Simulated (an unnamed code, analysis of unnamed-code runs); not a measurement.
## V_H (+1) in a 96-atom cell of MgH2 (P4_2/mnm)

Aim: the structure, spin and electronic states of V_H in MgH2 (P4_2/mnm) with charge +1. The model is a cell of 96 host atoms with 1 H taken out.

Method: plane-wave PAW DFT, PBEsol; relaxation and single points of a defect supercell at fixed charge in a uniform background, in the unnamed code.

### 1. Set-up

The cell holds 95 atoms: 32 Mg and 63 H. Its edges and angles: a = 10.787 Å, b = 10.787 Å, c = 12.663 Å, α = 54.1°, β = 54.1°, γ = 71.9°. It derives from MgH2 (space group P4_2/mnm). Nearest the centre at fractional (0.473, 0.277, 0.625): Mg60 at 1.93 Å, Mg16 at 1.95 Å, Mg86 at 1.95 Å, H23 at 2.48 Å, H21 at 2.74 Å, H92 at 2.74 Å, H18 at 2.74 Å, H76 at 2.74 Å. The cell carries charge +1.

Screening for the image-charge correction: ε∞ = (4.16, 4.16, 4.21), ε0 = (11.89, 11.89, 8.50), from a response run on this crystal (DFPT, PBEsol) at that run's own cell.

The cell's shortest repeat is 10.8 Å.

### 2. Relaxation, PBEsol

Random displacements of about 0.05 Å break the site symmetry at the start, so that the relaxation can reach a distorted minimum if there is one. Forces are taken at the zone centre alone. The cell holds 1 electron fewer than the neutral one, with a uniform background that keeps it neutral on the whole.

The input, qp1.relax_smeared/input.yaml:

```yaml
crystal:
  lattice:
    - [0.0, 4.47718515, 3.0077407]
    - [4.47718515, 0.0, 3.0077407]
    - [4.47718515, 4.47718515, 0.0]
  atoms:
    - { symbol: Mg, position: [0.25, 0.25, 0.25] }
    - { symbol: Mg, position: [0.75, 0.75, 0.75] }
    - { symbol: Mg, position: [0.0, 0.0, 0.0] }
    - { symbol: Mg, position: [0.5, 0.5, 0.5] }
    - { symbol: H, position: [0.0, 0.0, 0.69554375] }
    - { symbol: H, position: [0.5, 0.5, 0.19554375] }
    - { symbol: H, position: [0.44554375, 0.05445625, 0.75] }
    - { symbol: H, position: [0.94554375, 0.55445625, 0.25] }
    - { symbol: H, position: [0.0, 0.0, 0.30445625] }
    - { symbol: H, position: [0.5, 0.5, 0.80445625] }
    - { symbol: H, position: [0.05445625, 0.44554375, 0.75] }
    - { symbol: H, position: [0.55445625, 0.94554375, 0.25] }
  supercell: [2, 2, 2]
  defects: [{ vacancy: 19 }]
total_charge: 1
basis:
  ecutwfc: 420
  xc_grid: 2
hamiltonian:
  xc: pbesol
kpoints:
  mp_grid: { grid: [1, 1, 1] }
scf:
  occupations: { method: fermi_dirac, width: 0.01 }
  max_iter: 80
output:
  forces: true
  charged_corrections: { epsilon: [4.16, 4.16, 4.21], static_epsilon: [11.89, 11.89, 8.5] }
relax:
  f_tol: 0.01
  max_steps: 80
  random_displacement: { amplitude: 0.05, seed: 7 }
checkpoint:
  write: "../qp1.relax_smeared.run"
  compress: false
  write_wavefunctions: true
  write_every: 100000
```

Started as:

```bash
$ dft run input.yaml --threads 4 --pin off --max-ram 7536MiB --backend cpu --events-out ev --progress --plain --runs-dir out
```

Numbers of over 12 decimals in the logs are rounded to 6 here.

Log:

```text
[... repeated set-up lines and file paths are left out, and long positions are rounded to six places ...]
Engine: dft, x86_64-unknown-linux-gnu
Pseudopotentials: kind: paw
Pseudopotential: Mg, paw, valence charge 10, recommended cutoff 420 eV (normal), Mg.paw
Pseudopotential: H, paw, valence charge 1, recommended cutoff 420 eV (normal), H.paw
Functional definition: PBEsol
  exchange = pbesol_x
  correlation = pbesol_c
Crystal: 95 atoms, lattice volume = 964.652 Å³
Basis set: ecut = 420 eV, 18765 PW (Γ), exchange–correlation on 150×150×180 points (8 copies of the dense FFT grid, shifted against one another)
Bands: 286, of which v1, the nominal top of the filled ones, is band 191 counted from 1 (190 counted from 0)
Symmetry: 1 space group operations
k-points: 1
Non-local potential: Mg, projectors of the file, l = 0: 3, l = 1: 2, l = 2: 1
Non-local potential: H, projectors of the file, l = 0: 2, l = 1: 1
PAW form: soft (Blöchl's): semilocal exchange-correlation on the pseudo side does not see the compensation charge
PAW frozen core: Mg, regenerated for the run's functional, and the local potential with it (the file was generated under x = pbe(κ = 0.804, μ = 0.219515), c = pbe(β = 0.066725))
PAW one-centre angular grid: Mg, 110 points (default); XC on 64 Gauss nodes
PAW one-centre angular grid: H, 110 points (default); XC on 64 Gauss nodes
Initial density: superposition of atomic densities (neutral atoms scaled as one to the charged cell's electrons: chi_scale 0, normalization atom), corrected by the library's trained network
Initial wavefunctions: pseudopotential atomic-orbital guess
Functional: x = pbesol(κ = 0.804, μ = 0.123457), c = pbesol(β = 0.046)
SCF iter   1: F=—  HF=-62191.437388 eV  |F-HF|=—  |Δ(HF+E_count)|=         —  Δρ=9.43e-3  dr2=1.03e0  ethr=1.77e-3  ⟨swp⟩=6.0  Hψ=1162  notcnv=0  defer=64
preconditioner: auto → Resta (q_TF=auto, 2.338 Å⁻¹)  ε∞=2.9  [insulator: Δε(μ)=2.175 eV  Ē_g=9.863 eV  σ=0.010 eV  W_gap=1.00  n_scr=200 (ndim 8)  ℏωp=13.4 eV  f_vac=0.000  D(μ)=0.00/eV (n_scr^D=0)  ε∞_Penn≈2.9]
SCF iter   2: F=—  HF=-62191.143007 eV  |F-HF|=—  |Δ(HF+E_count)|=   2.94e-1  Δρ=4.54e-3  dr2=2.55e-1  ethr=2.69e-4  ⟨swp⟩=2.0  Hψ=334  notcnv=0  defer=90
SCF iter   3: F=—  HF=-62191.051904 eV  |F-HF|=—  |Δ(HF+E_count)|=   9.11e-2  Δρ=5.97e-4  dr2=5.03e-3  ethr=6.67e-5  ⟨swp⟩=3.0  Hψ=265  notcnv=0  defer=90
SCF iter   4: F=—  HF=-62191.052116 eV  |F-HF|=—  |Δ(HF+E_count)|=   2.11e-4  Δρ=1.54e-4  dr2=2.61e-4  ethr=1.32e-6  ⟨swp⟩=2.0  Hψ=360  notcnv=0  defer=90
SCF iter   5: F=—  HF=-62191.052072 eV  |F-HF|=—  |Δ(HF+E_count)|=   4.40e-5  Δρ=3.14e-5  dr2=9.75e-6  ethr=6.84e-8  ⟨swp⟩=2.0  Hψ=472  notcnv=0  defer=90
SCF iter   6: F=-62191.052074 eV  HF=-62191.052074 eV  |F-HF|=4.03e-8  |Δ(HF+E_count)|=   2.04e-6  Δρ=7.94e-6  dr2=8.82e-7  ethr=6.54e-10  ⟨swp⟩=4.0  Hψ=733  notcnv=0
SCF 1 converged in 6 iterations: F = -62191.052074 eV  dr2 = 8.82e-7
  greatest PAW one-centre occupation: 1.000 electrons in one spin orbital (limit 2), on the Mg atom at site 24 (counted from 0), in its partial waves of l = 0
relax step   1: F+E_penalty+E_count = -62191.05207356 eV  Δ(F+E_penalty+E_count) = +0.000e0 eV  max|allowed force component| = 1.065e0 eV/Å  Δτ_max = 0.0000 Å  (6 SCF iters, dr2 threshold 2.50e-6 eV, accepted)
[... the SCF cycles and remarks between the steps are left out from here to the last step ...]
relax step   2: F+E_penalty+E_count = -62192.09645188 eV  Δ(F+E_penalty+E_count) = -1.044e0 eV  max|allowed force component| = 3.120e-1 eV/Å  Δτ_max = 0.1948 Å  (5 SCF iters, dr2 threshold 7.09e-5 eV, accepted)
relax step   3: F+E_penalty+E_count = -62192.29978732 eV  Δ(F+E_penalty+E_count) = -2.033e-1 eV  max|allowed force component| = 4.598e-2 eV/Å  Δτ_max = 0.1080 Å  (5 SCF iters, dr2 threshold 6.08e-6 eV, accepted)
relax step   4: F+E_penalty+E_count = -62192.30639222 eV  Δ(F+E_penalty+E_count) = -6.605e-3 eV  max|allowed force component| = 4.360e-3 eV/Å  Δτ_max = 0.0208 Å  (5 SCF iters, dr2 threshold 1.32e-7 eV, accepted)
iter 1 solved again at ethr=7.07e-12 eV; its pass at ethr=3.10e-3 eV (dr2=2.70e-8 eV) is discarded
SCF iter   1: F=—  HF=-62192.306401 eV  |F-HF|=—  |Δ(HF+E_count)|=         —  Δρ=1.89e-6  dr2=2.72e-8  ethr=7.07e-12  ⟨swp⟩=1.0  Hψ=794  notcnv=0  defer=89
SCF iter   2: F=-62192.306392 eV  HF=-62192.306392 eV  |F-HF|=4.85e-9  |Δ(HF+E_count)|=   8.43e-6  Δρ=8.88e-7  dr2=8.95e-9  ethr=7.07e-12  ⟨swp⟩=4.0  Hψ=734  notcnv=0
SCF 5 converged in 2 iterations: F = -62192.306392 eV  dr2 = 8.95e-9
relax step   5: F+E_penalty+E_count = -62192.30639223 eV  Δ(F+E_penalty+E_count) = -7.181e-9 eV  max|allowed force component| = 4.364e-3 eV/Å  Δτ_max = 0.0000 Å  (2 SCF iters, accepted)
NSCF: frozen V_eff on 1 k-points
the band table was solved once a step of the walk had ended and its energy, with any forces and stress, was formed, with the checks that follow a solve (1180 applications of the Hamiltonian). They found nothing against the state; [...]
SCF converged after 2 iterations
Free energy (F): -62192.306392 eV
Harris-Foulkes:  -62192.306392 eV  (|F-HF|=4.85e-9)
Internal energy: -62192.306392 eV  (E = F + TS)
E sigma→0 (E₀):  -62192.306392 eV
Fermi energy:    3.559259 eV
--- Per-component energies (eV) ---
  E_band       = -11933.322708
  E_kinetic    = 3287.880530
  E_local      = -55089.396961  (includes V_loc(G=0)·N_el)
  E_nonlocal   = 3152.653578
  E_hartree    = 19759.148029
  E_xc         = -1478.005999
  E_vxc        = -1920.865914  (∫ρ·V_xc dr)
  E_paw        = -9022.192733  (= ΣΔE_a)
  E_vpaw       = -881.811750  (= ΣTr[D̂ρ^β])
  E_aug_tail   = -0.079617  (compensation charges beyond the density's cutoff)
  E_ewald      = -22804.196811
  E_core_change = 1.883593  (= ΣΔE_core)
  E_smearing   = -0.000000  (= −TS)
  E_closure    = 0.000000  (closes the sum)
  E_deformation_potential = 10.108831  (in the stress; not in F)
  Σ components = -62192.306392   (vs F -62192.306392, Δ=0.00e0)
--- Forces (eV/Å), atoms counted from 1 ---
  atom   1  Mg     0.00157829    -0.00105958    -0.00105171
  atom   2  Mg     0.00151107     0.00158295    -0.00079586
  [... 13 atoms left out ...]
  atom  16  Mg     0.00353853    -0.00221010    -0.00381667
  [... 1 atom left out ...]
  atom  18  H      0.00033617    -0.00174787    -0.00054565
  [... 2 atoms left out ...]
  atom  21  H      0.00219104    -0.00048121    -0.00062143
  [... 1 atom left out ...]
  atom  23  H     -0.00321037     0.00436455     0.00029098
  [... 33 atoms left out ...]
  atom  57  H     -0.00090474    -0.00072328    -0.00081609
  [... 2 atoms left out ...]
  atom  60  Mg     0.00244518    -0.00246570    -0.00118670
  [... 4 atoms left out ...]
  atom  65  H      0.00052756     0.00115788     0.00016573
  [... 2 atoms left out ...]
  atom  68  H     -0.00225168    -0.00196986    -0.00072274
  [... 7 atoms left out ...]
  atom  76  H      0.00000972    -0.00137372     0.00088362
  [... 9 atoms left out ...]
  atom  86  Mg     0.00239538    -0.00349510     0.00330432
  [... 9 atoms left out ...]
  max |Σ_I F_I| component: 5.60e-5 eV/Å
--- Charged-cell corrections in eV (Makov–Payne, q = +1.000 e, ε = [11.890, 11.890, 8.500]) ---
  F (periodic)     = -62192.306392  (uncorrected; the corrections below are reported, never added to it)
  E_corr1          = +0.197949  (monopole, q²α_M/2ε̄L, of the cell on which ε is isotropic)
  F Makov-Payne    = -62192.108443  (F + E_corr1; no measured alignment; for a localised charge, not one spread in a band: unchecked)
  no potential alignment in this run, which stands beside a crystal: run the host's input off dft write-host-input, and read the two finished runs by dft place-levels (neither reads a slab, a wire or a sheet, whose cell leaves a vacuum)
--- Band table (eV) ---
  k-point 0: bands = ["-71.6320", "-71.6316", "-71.5758", "-71.3417", [... 278 left out ...] "12.3604", "12.6845", "12.8256", "13.0221"]
--- Relaxed structure (5 steps of the walk, 5 accepted, 0 SCFs on fresh bases) ---
  F+E_penalty+E_count = -62192.30639223 eV   max|allowed force component| = 4.364e-3 eV/Å
  atoms:
    - { symbol: Mg, position: [0.124786, 0.123402, 0.126015] }
    - { symbol: Mg, position: [0.375553, 0.374412, 0.373530] }
    [... 13 atoms left out ...]
    - { symbol: Mg, position: [0.218507, 0.254559, 0.763464] }
    [... 1 atom left out ...]
    - { symbol: H, position: [0.256615, 0.246485, 0.600228] }
    [... 2 atoms left out ...]
    - { symbol: H, position: [0.256713, 0.246526, 0.896628] }
    [... 1 atom left out ...]
    - { symbol: H, position: [0.284234, 0.465658, 0.625039] }
    [... 33 atoms left out ...]
    - { symbol: H, position: [0.735759, 0.253306, 0.409193] }
    [... 2 atoms left out ...]
    - { symbol: Mg, position: [0.645884, 0.104124, 0.625101] }
    [... 4 atoms left out ...]
    - { symbol: H, position: [0.735639, 0.253378, 0.601911] }
    [... 2 atoms left out ...]
    - { symbol: H, position: [0.496567, 0.014455, 0.648274] }
    [... 7 atoms left out ...]
    - { symbol: H, position: [0.503378, 0.493264, 0.353547] }
    [... 9 atoms left out ...]
    - { symbol: Mg, position: [0.495304, 0.531476, 0.486729] }
    [... 9 atoms left out ...]
```

Wall time 11 s (4 threads of Intel Xeon 6975P-C (Granite Rapids), shared host); peak memory 1.4 GiB; 39 s of CPU time.

Step by step:

```csv
step,energy less that of the first step (eV),largest force component (eV/Å)
1,0.0000,1.0650
2,-1.0444,0.3120
3,-1.2477,0.0460
4,-1.2543,0.0044
5,-1.2543,0.0044
```

The atoms that moved most (Å, from the sites as typed, ahead of the random displacement, the mean shift of all atoms taken out):

```csv
atom,dx,dy,dz,length
Mg86,0.159,-0.158,0.161,0.276
Mg16,0.158,-0.159,-0.162,0.276
Mg60,-0.190,0.191,0.000,0.269
H82,0.049,-0.054,0.137,0.155
H22,0.052,-0.052,-0.137,0.155
H95,-0.100,0.100,0.000,0.141
H68,0.090,-0.064,0.067,0.129
H65,0.063,-0.089,-0.066,0.128
```

The largest force component ends at 0.0044 eV/Å, within the tolerance of 0.01 eV/Å. The energy fell by 1.25 eV, counted from the randomly displaced start.

Neighbours of the ideal centre at the end:

```csv
atom,distance (Å)
Mg60,2.192
Mg86,2.219
Mg16,2.219
H23,2.387
H68,2.616
H65,2.618
H57,2.618
H64,2.620
H76,2.664
H21,2.666
H18,2.666
H92,2.667
```

(Continued in part 2 of 2.)

[Logs are printed without paths, hosts, clocks, repeated set-up lines and the standing remarks that a program may print on its own settings, such as how far it seeks lower states.]

[Hosts, paths, dates, database ids (printed as entryN), source tags and the programs' standing remarks are cut or masked in the printed files.]

[A defect's name tells the site on which it was built; relaxed atoms can leave that site.]

[For some hosts the program warned that the k-mesh of the response run may be too coarse for force constants and the static dielectric constant; such warnings are not shown here.]
